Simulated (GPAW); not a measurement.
# Dielectric function and optical constants of Be

Aim: the dielectric function of Be, and the optical constants that follow from it.

Program: GPAW 26.7.0. Level of theory: DFT, PBE, plane-wave PAW (GPAW data sets), scalar-relativistic, RPA, optical limit. Results are calculated unless marked as measured.

## Step 1: Starting point

Symmetry: P6_3/mmc, No. 194, hexagonal system. The conventional cell has a = 2.285 Å, b = 2.285 Å, c = 3.584 Å, α = 90.00°, β = 90.00°, γ = 120.00°. Nearest to Be lie 12 Be at 2.23 to 2.29 Å.

## Step 2: Ground state

First the ground state: is it a metal or has it a gap?

This step: DFT, PBE, plane-wave PAW (GPAW data sets), scalar-relativistic, ground state (GPAW 26.7.0).

Input file gs.py:

```python
from ase import Atoms
from ase.dft.bandgap import bandgap
from gpaw import GPAW, PW, FermiDirac

atoms = Atoms(['Be', 'Be'],
              cell=[[2.285300000000, 0.000000000000, 0.000000000000],
                    [-1.142650000000, 1.979127855300, 0.000000000000],
                    [0.000000000000, 0.000000000000, 3.584200000000]],
              scaled_positions=[[0.666666666700, 0.333333333300, 0.750000000000],
                                [0.333333333300, 0.666666666700, 0.250000000000]],
              pbc=[True, True, True])
atoms.calc = GPAW(mode=PW(500), xc='PBE', kpts={'size': (12, 12, 6), 'gamma': True},
                  occupations=FermiDirac(0.05), maxiter=150, txt='gs.txt')
print('energy (eV)', atoms.get_potential_energy())
print('Fermi level (eV)', atoms.calc.get_fermi_level())
print('valence electrons', atoms.calc.get_number_of_electrons())
print('gap (eV)', bandgap(atoms.calc, output=None)[0])
print('direct gap (eV)', bandgap(atoms.calc, direct=True, output=None)[0])
atoms.calc.write('gs.gpw')
```

Launch:

```
OMP_NUM_THREADS=1 python gs.py
```

Numbers of over 12 decimals in the logs are rounded to 6 here.

The program printed:

```text
__  _  _
 | _ |_)|_||  |
 |__||  | ||/\| - 26.7.0

Versions:
  Python: 3.12.14
  ASE:    3.29.0
  Numpy:  2.5.5
  Scipy:  1.18.1
  Libxc:  7.0.0

Input parameters:
  mode=PW(ecut=500.0),
  kpts=MonkhorstPack(size=(12, 12, 6), gamma=True),
  maxiter=150,
  occupations=Occupations(name='fermi-dirac', width=0.05, fixmagmom=False),
  xc=XC(name='PBE')

Diagonalizing LCAO Hamiltonian
Converting LCAO to pw mode

          Be

        Be

Atoms  # Å, Bohr magnetons
|   | symbol |         x |        y |        z |    initial magnetic moments |
| 0 |     Be |  1.142650 | 0.659709 | 2.688150 | ( 0.0000,  0.0000,  0.0000) |
| 1 |     Be | -0.000000 | 1.319419 | 0.896050 | ( 0.0000,  0.0000,  0.0000) |

Unit cell  # Å
| periodic |         x |        y |        z |  lengths |     angles |
|      yes |  2.285300 | 0.000000 | 0.000000 | 2.285300 |  90.000000 |
|      yes | -1.142650 | 1.979128 | 0.000000 | 2.285300 |  90.000000 |
|      yes |  0.000000 | 0.000000 | 3.584200 | 3.584200 | 120.000000 |

Number of symmetries: 12
Symmetry operations  # r_c * U_cc + t_c -> r_c
|    | kind |            matrix            |
|  0 |  σ   |  1, 1, 0,  0,-1, 0,  0, 0, 1 |
|  1 |  S6  |  1, 1, 0, -1, 0, 0,  0, 0,-1 |
|  2 |  E   |  1, 0, 0,  0, 1, 0,  0, 0, 1 |
|  3 |  C2  |  1, 0, 0, -1,-1, 0,  0, 0,-1 |
|  4 |  C2  |  0, 1, 0,  1, 0, 0,  0, 0,-1 |
|  5 |  C3  |  0, 1, 0, -1,-1, 0,  0, 0, 1 |
|  6 |  S6  |  0,-1, 0,  1, 1, 0,  0, 0,-1 |
|  7 |  σ   |  0,-1, 0, -1, 0, 0,  0, 0, 1 |
|  8 |  σ   | -1, 0, 0,  1, 1, 0,  0, 0, 1 |
|  9 |  i   | -1, 0, 0,  0,-1, 0,  0, 0,-1 |
| 10 |  C3  | -1,-1, 0,  1, 0, 0,  0, 0, 1 |
| 11 |  C2  | -1,-1, 0,  0, 1, 0,  0, 0,-1 |

BZ-sampling:
  Number of BZ points: 864
  Number of IBZ points: 100

  Monkhorst-Pack size: [12, 12, 6]
  Monkhorst-Pack shift: [0.041667, 0.041667, 0.083333]

K-points  # in reciprocal-cell coordinates
|     |                                coordinates |     weight |
|   0 | ( -0.00000000,  -0.00000000,   0.00000000) | 0.00115741 |
|   1 | ( -0.00000000,  -0.00000000,   0.16666667) | 0.00231481 |
|   2 | ( -0.00000000,  -0.00000000,   0.33333333) | 0.00231481 |
|   3 | ( -0.00000000,  -0.00000000,   0.50000000) | 0.00115741 |
|   4 | (  0.08333333,  -0.00000000,  -0.33333333) | 0.00694444 |
|   5 | (  0.08333333,  -0.00000000,  -0.16666667) | 0.00694444 |
|   6 | (  0.08333333,  -0.00000000,   0.00000000) | 0.00694444 |
|   7 | (  0.08333333,  -0.00000000,   0.16666667) | 0.00694444 |
|   8 | (  0.08333333,  -0.00000000,   0.33333333) | 0.00694444 |
|   9 | (  0.08333333,  -0.00000000,   0.50000000) | 0.00694444 |
| ... |                                            |            |
|  99 | (  0.50000000,   0.50000000,   0.50000000) | 0.00347222 |

Plane wave coefficients: 424
Cutoff: 500.0 eV

Spin-components: 1 (collinear spins)
Bands:           7
Projectors:      6
Spin-degeneracy: 2
Datatype:        complex128

Parallelization:
  kpt:    1
  domain: 1
  band:   1

Density:
  Valence electrons: 4.0
  Components: 1
  Grid points: [12 12 20]
  Charge: 0.0  # |e|

Potential:
  Grid points: [12 12 20]

species:
  Be:
    name:    Beryllium
    id:
    Z:       4.0
    valence: 2
    core:    2
    charge:  0.0  # [|e|]
    compensation charges:
      type: gauss
      rc: 0.25  # [Å]
      lmax: 2
    cutoffs:
      filter: 1.42  # [Å]
      core: 1.77  # [Å]
    projectors
    | kind |    occ | energy [eV] | rcut [Å] |
    |   2s |  2.000 |      -5.610 |    0.794 |
    |   2p |  0.000 |      -2.018 |    0.794 |
    |    s |        |      21.602 |    0.794 |

    Using partial waves for Be as LCAO basis

Reference energy: -796.369947  # eV

eigensolver:
  PPCG
  Converge bands: occupied
  niter=2

density mixing:
  MSR1-Mixer
  Pratt-step length: 0.05
  Maximum mixing coefficient: 0.75
  Old densities: 10
  SVD Regularization: 0.005
  Good broyden scale: 1.0
  Trust region scale: 1.0
  Backstep threshold: 4.0
  History deletion threshold: 6.0
  Fourier metric: weight=20.0, sigma=0.015

occupation numbers:
  Fermi-Dirac:
    width: 0.0500  # eV

poisson solver:
  ecut: 4000.0  # eV

xc functional:
  name: PBE with 2 nearest neighbor stencil

convergence criteria:
- Maximum [total energy] change in last 3 cyles: 0.0005 eV / valence electron
- Maximum integral of absolute [dens]ity change: 0.0001 electrons / valence electron
- Maximum integral of absolute [eigenst]ate change: 4e-08 eV^2 / valence electron
maximum number of iterations: 150

SCF iterations
|iter     |      energy | eigst |  dens |
|iter:   1||   -7.398791 | +0.15 |       |
|iter:   2||   -7.398295 | -3.44 | -1.32 |
|iter:   3||   -7.401304 | -3.04 | -1.34 |
|iter:   4||   -7.402444 | -4.02 | -1.90 |
|iter:   5||   -7.402454c| -6.97 | -2.81 |
|iter:   6||   -7.402455c| -8.45c| -3.35 |
|iter:   7||   -7.402455c| -9.13c| -5.00c|

Converged in 7 steps
SCF loop duration: 2.856 s (0.408 s/step)
Energy contributions relative to reference atoms: (reference = -796.369947)

Energy contributions:
  Kinetic:           5.656746
  Coulomb:          -2.263197
  Zero:             -0.120317
  External:          0.000000
  Xc:              -10.674949
  Entropy:          -0.001477
  Spinorbit:         0.000000
  ----------------------------
  Free energy:      -7.403194
  Extrapolated:     -7.402455

dipole moment: (0.000003, 0.000005, 0.000009)  # |e|*Ang

Fermi level: 7.722
Eigenvalues  # (at kpt = [-0.000, -0.000, 0.000])
| band index |      eig [eV] | occ [0-2] |
|          0 |        -3.945 |     2.000 |
|          1 |         2.961 |     2.000 |
|          2 |         8.407 |     0.000 |
|          3 |        22.948 |     0.000 |
|          4 |        22.948 |     0.000 |
|          5 |        25.821 |     0.000 |
|          6 |        25.821 |     0.000 |

No gap
No difference between direct/indirect transitions

--- standard output ---
energy (eV) -7.402455
Fermi level (eV) 7.722315
valence electrons 4.0
gap (eV) 0.0
direct gap (eV) 0.0
```

It took 4.4 s on 1 thread of Arm Neoverse V2, shared host; peak memory 0.12 GiB.

Read-outs, printed or worked out from the files:

| Item | Value |
| --- | --- |
| energy | -7.402 eV |
| Fermi energy | 7.722 eV |
| electrons | 4 |

There are states at the Fermi level within the smearing, so the occupations stay smeared and the carriers get a Drude term.

## Step 3: Bands for the response

At the fixed density, many empty bands are solved on the mesh of the response, since the spectrum sums over them.

This step: DFT, PBE, plane-wave PAW (GPAW data sets), scalar-relativistic, bands at fixed density (GPAW 26.7.0).

Input file nscf.py:

```python
from ase.dft.bandgap import bandgap
from gpaw import GPAW, FermiDirac

calc = GPAW('gs.gpw').fixed_density(kpts={'size': (24, 24, 12), 'gamma': True}, nbands=19, convergence={'bands': 13},
                                    occupations=FermiDirac(0.05), txt='nscf.txt')
print('gap (eV)', bandgap(calc, output=None)[0])
print('direct gap (eV)', bandgap(calc, direct=True, output=None)[0])
print('top band over the Fermi level (eV)', min(calc.get_eigenvalues(kpt=k)[12] for k in range(len(calc.get_ibz_k_points()))) - calc.get_fermi_level())
calc.write('full.gpw', mode='all')
```

Launch:

```
OMP_NUM_THREADS=1 python nscf.py
```

The program printed:

```text
Diagonalizing LCAO Hamiltonian
Converting LCAO to pw mode
convergence criteria:
- Maximum integral of absolute [eigenst]ate change: 4e-08 eV^2 / valence electron
maximum number of iterations: 150

SCF iterations
|iter     |      energy | eigst |  dens |
|iter:   1||             | +2.83 |       |
|iter:   2||             | +1.04 |       |
|iter:   3||             | -1.59 |       |
|iter:   4||             | -3.53 |       |
|iter:   5||             | -5.79 |       |
|iter:   6||             | -7.17 |       |
|iter:   7||             | -8.01c|       |
SCF steps: 7
  __  _  _
 | _ |_)|_||  |
 |__||  | ||/\| - 26.7.0

Versions:
  Python: 3.12.14
  ASE:    3.29.0
  Numpy:  2.5.5
  Scipy:  1.18.1
  Libxc:  7.0.0

Input parameters:
  mode=PW(ecut=500.0),
  convergence={'bands': 13},
  gpts=array([12, 12, 20]),
  kpts=MonkhorstPack(size=(24, 24, 12), gamma=True),
  maxiter=150,
  nbands=19,
  occupations=Occupations(name='fermi-dirac', width=0.05, fixmagmom=False),
  parallel={},
  xc=XC(name='PBE')

--- standard output ---
gap (eV) 0.0
direct gap (eV) 0.0
top band over the Fermi level (eV) 26.737049
```

It took 46 s on 1 thread; peak memory 0.24 GiB.

## Step 4: Dielectric function, RPA

Transitions between filled and empty bands, summed over the zone, give the optical response, so mesh, band count and broadening shape it.

The induced potential is part of this response.

This step: DFT, PBE, plane-wave PAW (GPAW data sets), scalar-relativistic, RPA, optical limit (GPAW 26.7.0).

Input file df.py:

```python
from gpaw.response.df import DielectricFunction

df = DielectricFunction('full.gpw', frequencies={'type': 'nonlinear', 'domega0': 0.03, 'omega2': 8},
                        ecut=50,
                        eta=0.15,
                        nbands=13,
                        rate=0.05,
                        txt='df.txt')
for direction in ['x', 'z']:
    df.get_dielectric_function(xc='RPA', direction=direction, filename=f'df_{direction}.csv')
```

Launch:

```
OMP_NUM_THREADS=1 python df.py
```

The program printed:

```text
Using integrator: PointIntegrator
NonLinearFrequencyDescriptor(from 0.000 to 49.462 eV, 464 points)
Nonperiodic BCs:  [False False False]
Using integrator: PointIntegrator
NonLinearFrequencyDescriptor(from 0.000 to 49.462 eV, 464 points)
Nonperiodic BCs:  [False False False]
Using integrator: PointIntegrator

Calculating chi0 body with:
    Ground state adapter containing:
    Number of spins: 1
    Number of kpoints: 6912
    Number of irreducible kpoints: 667
    Number of completely occupied states: 1
    Number of partially occupied states: 4

    Linear response parametrization:
    q_c: [0.0, 0.0, 0.0]
    Number of frequency points: 464
    Planewave cutoff: 50.0
    Number of bands: 13
    Number of planewaves: 11
    Broadening (eta): 0.15

Integrating chi0 body.

Symmetries of q_c:
    Direct symmetries (Uq -> q): 12
    Indirect symmetries (TUq -> q): 0
In total 12 allowed symmetries.

667 groups of equivalent kpoints. 90.350116% reduction.

Integral kind: spectral function

Calculating chi0 optical extensions with:
    Ground state adapter containing:
    Number of spins: 1
    Number of kpoints: 6912
    Number of irreducible kpoints: 667
    Number of completely occupied states: 1
    Number of partially occupied states: 4

    Linear response parametrization:
    Number of frequency points: 464
    Planewave cutoff: 50.0
    Number of bands: 13
    Number of planewaves: 11
    Broadening (eta): 0.15
Integrating chi0 head and wings.

Symmetries of q_c:
    Direct symmetries (Uq -> q): 12
    Indirect symmetries (TUq -> q): 0
In total 12 allowed symmetries.

667 groups of equivalent kpoints. 90.350116% reduction.

Integral kind: spectral function wings

Calculating drude chi0 with:
    Number of frequency points:464
    Plasma frequency decay rate: 0.05 eV

    Ground state adapter containing:
    Number of spins: 1
    Number of kpoints: 6912
    Number of irreducible kpoints: 667
    Number of completely occupied states: 1
    Number of partially occupied states: 4

Symmetries of q_c:
    Direct symmetries (Uq -> q): 12
    Indirect symmetries (TUq -> q): 0
In total 12 allowed symmetries.

667 groups of equivalent kpoints. 90.350116% reduction.

Integral kind: intraband
Plasma frequency:
[[4.36-0.j 0.  +0.j 0.  +0.j]
 [0.  +0.j 4.36-0.j 0.  +0.j]
 [0.  +0.j 0.  +0.j 1.91-0.j]]
```

Run time: 9.9 s. Hardware: 1 thread; peak memory 0.16 GiB.

Sum at mesh points, not converged in k. Table of Im ε by photon energy; read off at these points:

| photon energy (eV) | E ∥ x | E ∥ z |
| --- | --- | --- |
| 0.500 | 15.5 | 55.5 |
| 0.750 | 5.60 | 58.0 |
| 1.000 | 4.56 | 26.4 |
| 1.250 | 8.86 | 29.8 |
| 1.500 | 10.2 | 25.0 |
| 1.750 | 11.3 | 15.6 |
| 2.000 | 19.9 | 17.3 |
| 2.132 | 27.4 | 21.5 |
| 2.250 | 24.5 | 22.3 |
| 2.500 | 19.5 | 16.5 |
| 2.750 | 14.5 | 15.5 |
| 3.000 | 14.1 | 13.4 |
| 3.250 | 16.1 | 16.8 |
| 3.468 | 19.4 | 19.5 |
| 3.500 | 19.2 | 18.9 |
| 3.750 | 16.4 | 15.3 |
| 4.000 | 17.3 | 17.2 |
| 4.250 | 17.9 | 16.4 |
| 4.500 | 16.7 | 17.2 |
| 4.750 | 17.0 | 15.7 |
| 5.000 | 14.6 | 15.1 |
| 5.250 | 9.81 | 12.6 |
| 5.500 | 9.11 | 11.4 |
| 5.750 | 7.65 | 9.67 |
| 6.000 | 6.98 | 8.66 |
| 6.250 | 4.99 | 6.37 |
| 6.500 | 4.91 | 4.66 |
| 6.750 | 4.29 | 4.13 |
| 7.000 | 3.96 | 4.08 |
| 7.250 | 3.93 | 4.03 |
| 7.500 | 3.63 | 3.72 |
| 7.750 | 2.94 | 3.38 |
| 8.000 | 2.69 | 3.61 |
| 8.250 | 2.77 | 3.79 |
| 8.500 | 2.02 | 2.62 |
| 8.750 | 1.78 | 1.95 |
| 9.000 | 1.67 | 1.67 |
| 9.250 | 1.60 | 1.70 |
| 9.500 | 1.41 | 1.85 |
| 9.750 | 1.23 | 1.66 |
| 10.000 | 1.25 | 1.49 |
| 10.250 | 1.12 | 1.48 |
| 10.500 | 0.972 | 1.42 |
| 10.750 | 0.953 | 1.50 |
| 11.000 | 0.879 | 1.20 |
| 11.250 | 0.758 | 0.780 |
| 11.500 | 0.778 | 0.688 |
| 11.750 | 0.762 | 0.671 |
| 12.000 | 0.621 | 0.645 |
| 12.250 | 0.549 | 0.569 |
| 12.500 | 0.579 | 0.542 |
| 12.750 | 0.605 | 0.537 |
| 13.000 | 0.510 | 0.479 |
| 13.250 | 0.506 | 0.510 |
| 13.500 | 0.529 | 0.607 |
| 13.750 | 0.542 | 0.610 |

Values under 1 per cm are given as 1; sum at mesh points, not converged in k. Table of absorption coefficient by photon energy:

| photon energy (eV) | E ∥ x (1/cm) | E ∥ z (1/cm) |
| --- | --- | --- |
| 0.492 | 3.8e5 | 2.4e5 |
| 1.010 | 99038 | 3.6e5 |
| 1.486 | 1.8e5 | 5.1e5 |
| 1.985 | 3.7e5 | 4.5e5 |
| 2.508 | 7.1e5 | 6.4e5 |
| 3.018 | 6.7e5 | 6.6e5 |
| 3.510 | 1.0e6 | 1.0e6 |
| 3.980 | 1.1e6 | 1.1e6 |
| 4.516 | 1.4e6 | 1.4e6 |
| 4.981 | 1.8e6 | 1.6e6 |
| 5.515 | 1.7e6 | 1.8e6 |
| 6.021 | 1.7e6 | 1.9e6 |
| 6.494 | 1.6e6 | 1.8e6 |
| 6.985 | 1.6e6 | 1.6e6 |
| 7.496 | 1.7e6 | 1.7e6 |
| 8.026 | 1.6e6 | 1.7e6 |
| 8.516 | 1.6e6 | 1.8e6 |
| 9.023 | 1.6e6 | 1.6e6 |
| 9.483 | 1.5e6 | 1.6e6 |
| 10.026 | 1.5e6 | 1.6e6 |
| 10.519 | 1.4e6 | 1.6e6 |
| 11.029 | 1.4e6 | 1.7e6 |
| 11.479 | 1.3e6 | 1.6e6 |
| 12.023 | 1.3e6 | 1.5e6 |
| 12.504 | 1.2e6 | 1.4e6 |
| 13.000 | 1.2e6 | 1.3e6 |
| 13.512 | 1.1e6 | 1.2e6 |

Sum at mesh points, not converged in k. Reflectivity at normal incidence against photon energy; read off at these points:

| photon energy (eV) | E ∥ x (%) | E ∥ z (%) |
| --- | --- | --- |
| 0.500 | 93.0 | 66.2 |
| 0.750 | 80.9 | 68.8 |
| 1.000 | 22.6 | 57.5 |
| 1.250 | 36.9 | 56.8 |
| 1.500 | 40.4 | 55.8 |
| 1.750 | 41.5 | 45.4 |
| 2.000 | 50.3 | 46.1 |
| 2.250 | 53.2 | 52.4 |
| 2.500 | 50.2 | 46.9 |
| 2.750 | 44.9 | 46.4 |
| 3.000 | 43.0 | 42.5 |
| 3.250 | 44.9 | 45.8 |
| 3.500 | 50.0 | 51.2 |
| 3.750 | 48.3 | 47.2 |
| 4.000 | 50.2 | 49.7 |
| 4.250 | 51.3 | 49.1 |
| 4.500 | 54.3 | 53.9 |
| 4.750 | 55.0 | 53.0 |
| 5.000 | 63.0 | 57.3 |
| 5.077 | 64.1 | 58.1 |
| 5.250 | 62.2 | 57.9 |
| 5.500 | 60.8 | 60.5 |
| 5.750 | 60.3 | 60.7 |
| 6.000 | 62.2 | 62.7 |
| 6.177 | 65.1 | 66.3 |
| 6.250 | 64.0 | 67.2 |
| 6.500 | 59.8 | 67.7 |
| 6.750 | 60.9 | 63.6 |
| 7.000 | 57.9 | 58.9 |
| 7.250 | 57.2 | 58.0 |
| 7.500 | 60.4 | 58.4 |
| 7.612 | 62.1 | 58.4 |
| 7.750 | 60.4 | 56.6 |
| 8.000 | 60.3 | 54.5 |
| 8.250 | 58.6 | 57.3 |
| 8.454 | 65.0 | 65.0 |
| 8.500 | 65.0 | 65.4 |
| 8.750 | 63.7 | 68.0 |
| 9.000 | 62.1 | 65.8 |
| 9.250 | 60.9 | 60.4 |
| 9.500 | 62.2 | 57.1 |
| 9.750 | 61.1 | 59.9 |
| 10.000 | 60.0 | 59.2 |
| 10.250 | 60.1 | 57.3 |
| 10.500 | 61.3 | 56.7 |
| 10.750 | 58.6 | 55.9 |
| 11.000 | 59.8 | 64.2 |
| 11.250 | 59.7 | 70.1 |
| 11.500 | 56.1 | 68.9 |
| 11.750 | 56.1 | 66.2 |
| 12.000 | 59.9 | 64.8 |
| 12.250 | 58.3 | 65.5 |
| 12.500 | 51.8 | 63.1 |
| 12.750 | 51.5 | 61.0 |
| 13.000 | 52.7 | 60.7 |
| 13.250 | 49.4 | 55.0 |
| 13.500 | 44.1 | 48.2 |
| 13.750 | 43.0 | 50.9 |

The Im ε, E ∥ x has structure finer than the step of the table below, so its rows give means over 0.5 eV, whole bins alone (the curve runs from 0.305 to 14.0 eV). Peaks (eV: height): without local fields 2.13: 27.5, 3.47: 19.4; with local fields 2.13: 27.4, 3.47: 19.4.

Sum at mesh points, not converged in k. Im ε, E ∥ x against photon energy; means over each step:

| photon energy (eV) | without local fields | with local fields |
| --- | --- | --- |
| 1.0 | 5.51 | 5.47 |
| 1.5 | 10.6 | 10.6 |
| 2.0 | 19.5 | 19.4 |
| 2.5 | 19.5 | 19.4 |
| 3.0 | 14.1 | 14.1 |
| 3.5 | 18.0 | 18.0 |
| 4.0 | 16.9 | 17.0 |
| 4.5 | 16.9 | 16.9 |
| 5.0 | 14.1 | 14.2 |
| 5.5 | 8.82 | 8.84 |
| 6.0 | 6.72 | 6.70 |
| 6.5 | 4.80 | 4.80 |
| 7.0 | 4.02 | 4.03 |
| 7.5 | 3.53 | 3.52 |
| 8.0 | 2.79 | 2.78 |
| 8.5 | 2.17 | 2.16 |
| 9.0 | 1.68 | 1.68 |
| 9.5 | 1.40 | 1.39 |
| 10.0 | 1.22 | 1.22 |
| 10.5 | 1.00 | 1.00 |
| 11.0 | 0.872 | 0.867 |
| 11.5 | 0.778 | 0.774 |
| 12.0 | 0.641 | 0.637 |
| 12.5 | 0.590 | 0.585 |
| 13.0 | 0.535 | 0.530 |
| 13.5 | 0.535 | 0.525 |

The loss function −Im 1/ε at q → 0 has structure finer than the step of the table below, so its rows give means over 0.25 eV, whole bins alone (the curve runs from 0.305 to 14.0 eV). Peaks (eV: height): E ∥ x 0.911: 0.224; E ∥ z 13.425: 0.709.

Sum at mesh points, not converged in k. Table of loss function −Im 1/ε at q → 0 by energy loss; means over each step:

| energy loss (eV) | E ∥ x | E ∥ z |
| --- | --- | --- |
| 0.50 | 0.00540 | 0.0159 |
| 0.75 | 0.0476 | 0.0185 |
| 1.00 | 0.128 | 0.0348 |
| 1.25 | 0.0406 | 0.0330 |
| 1.50 | 0.0326 | 0.0410 |
| 1.75 | 0.0303 | 0.0553 |
| 2.00 | 0.0235 | 0.0441 |
| 2.25 | 0.0370 | 0.0441 |
| 2.50 | 0.0494 | 0.0558 |
| 2.75 | 0.0634 | 0.0616 |
| 3.00 | 0.0609 | 0.0650 |
| 3.25 | 0.0497 | 0.0500 |
| 3.50 | 0.0505 | 0.0529 |
| 3.75 | 0.0586 | 0.0630 |
| 4.00 | 0.0580 | 0.0589 |
| 4.25 | 0.0568 | 0.0602 |
| 4.50 | 0.0587 | 0.0579 |
| 4.75 | 0.0569 | 0.0614 |
| 5.00 | 0.0517 | 0.0591 |
| 5.25 | 0.0640 | 0.0637 |
| 5.50 | 0.0709 | 0.0641 |
| 5.75 | 0.0776 | 0.0683 |
| 6.00 | 0.0764 | 0.0671 |
| 6.25 | 0.0846 | 0.0649 |
| 6.50 | 0.100 | 0.0743 |
| 6.75 | 0.104 | 0.0939 |
| 7.00 | 0.120 | 0.113 |
| 7.25 | 0.125 | 0.120 |
| 7.50 | 0.117 | 0.124 |
| 7.75 | 0.127 | 0.139 |
| 8.00 | 0.138 | 0.146 |
| 8.25 | 0.142 | 0.128 |
| 8.50 | 0.131 | 0.110 |
| 8.75 | 0.149 | 0.114 |
| 9.00 | 0.167 | 0.139 |
| 9.25 | 0.180 | 0.177 |
| 9.50 | 0.184 | 0.194 |
| 9.75 | 0.211 | 0.187 |
| 10.00 | 0.225 | 0.205 |
| 10.25 | 0.236 | 0.223 |
| 10.50 | 0.251 | 0.236 |
| 10.75 | 0.286 | 0.234 |
| 11.00 | 0.292 | 0.187 |
| 11.25 | 0.329 | 0.177 |
| 11.50 | 0.384 | 0.209 |
| 11.75 | 0.392 | 0.251 |
| 12.00 | 0.392 | 0.280 |
| 12.25 | 0.475 | 0.302 |
| 12.50 | 0.607 | 0.359 |
| 12.75 | 0.619 | 0.411 |
| 13.00 | 0.688 | 0.478 |
| 13.25 | 0.824 | 0.610 |
| 13.50 | 0.969 | 0.696 |
| 13.75 | 1.01 | 0.624 |

Optical constants at common wavelengths, from n + ik = √ε:

| wavelength (nm) | n x | k x | R (%) x | 1/α x | n z | k z | R (%) z | 1/α z |
| --- | --- | --- | --- | --- | --- | --- | --- | --- |
| 1550 | 0.84 | 2.976 | 72.3 | 41 nm | 4.80 | 5.229 | 68.5 | 24 nm |
| 1064 | 3.44 | 0.993 | 33.5 | 85 nm | 4.43 | 3.096 | 54.6 | 27 nm |
| 800 | 4.17 | 1.372 | 41.7 | 46 nm | 3.50 | 3.332 | 55.4 | 19 nm |
| 450 | 3.01 | 2.387 | 44.7 | 15 nm | 3.06 | 2.516 | 46.3 | 14 nm |
| 405 | 3.22 | 2.101 | 42.0 | 15 nm | 3.14 | 2.078 | 41.5 | 16 nm |
| 365 | 3.65 | 2.611 | 48.7 | 11 nm | 3.56 | 2.770 | 50.0 | 10 nm |
| 193 | 1.00 | 2.462 | 60.2 | 6.2 nm | 0.91 | 2.778 | 67.9 | 5.5 nm |

A polished face would reflect 51 % of daylight and look faintly yellow-green (CIE x = 0.317, y = 0.344 under D65).

## Step 5: What came out

What this shows: At this level (PBE, RPA) Be is a metal. The mesh is too coarse to trust the carriers' weight, the reflectivity or the colour to better than tens of per cent. A polished face would reflect 51 % of daylight and look faintly yellow-green (CIE x = 0.317, y = 0.344 under D65). The carriers' damping of 0.05 eV is typed, not computed; it shapes the response at the lowest energies. GPAW's carrier term has the form −ωp²/(ω + i·rate)², which damps like twice the rate and fails at low energy, so the curves leave the lowest energies out. The sum runs over mesh points 0.15 Å⁻¹ apart with no interpolation, so peaks are partly noise of the mesh, and the Drude plasma energy, a sum over the Fermi surface, isn't converged.

[Machine, clock and banner lines and Python warnings are left out of the logs.]

[Logs are printed without paths, hosts, clocks, repeated set-up lines and the standing remarks that a program may print on its own settings, such as how far it seeks lower states.]

[Hosts, paths, dates, database ids (printed as entryN), source tags and the programs' standing remarks are cut or masked in the printed files.]
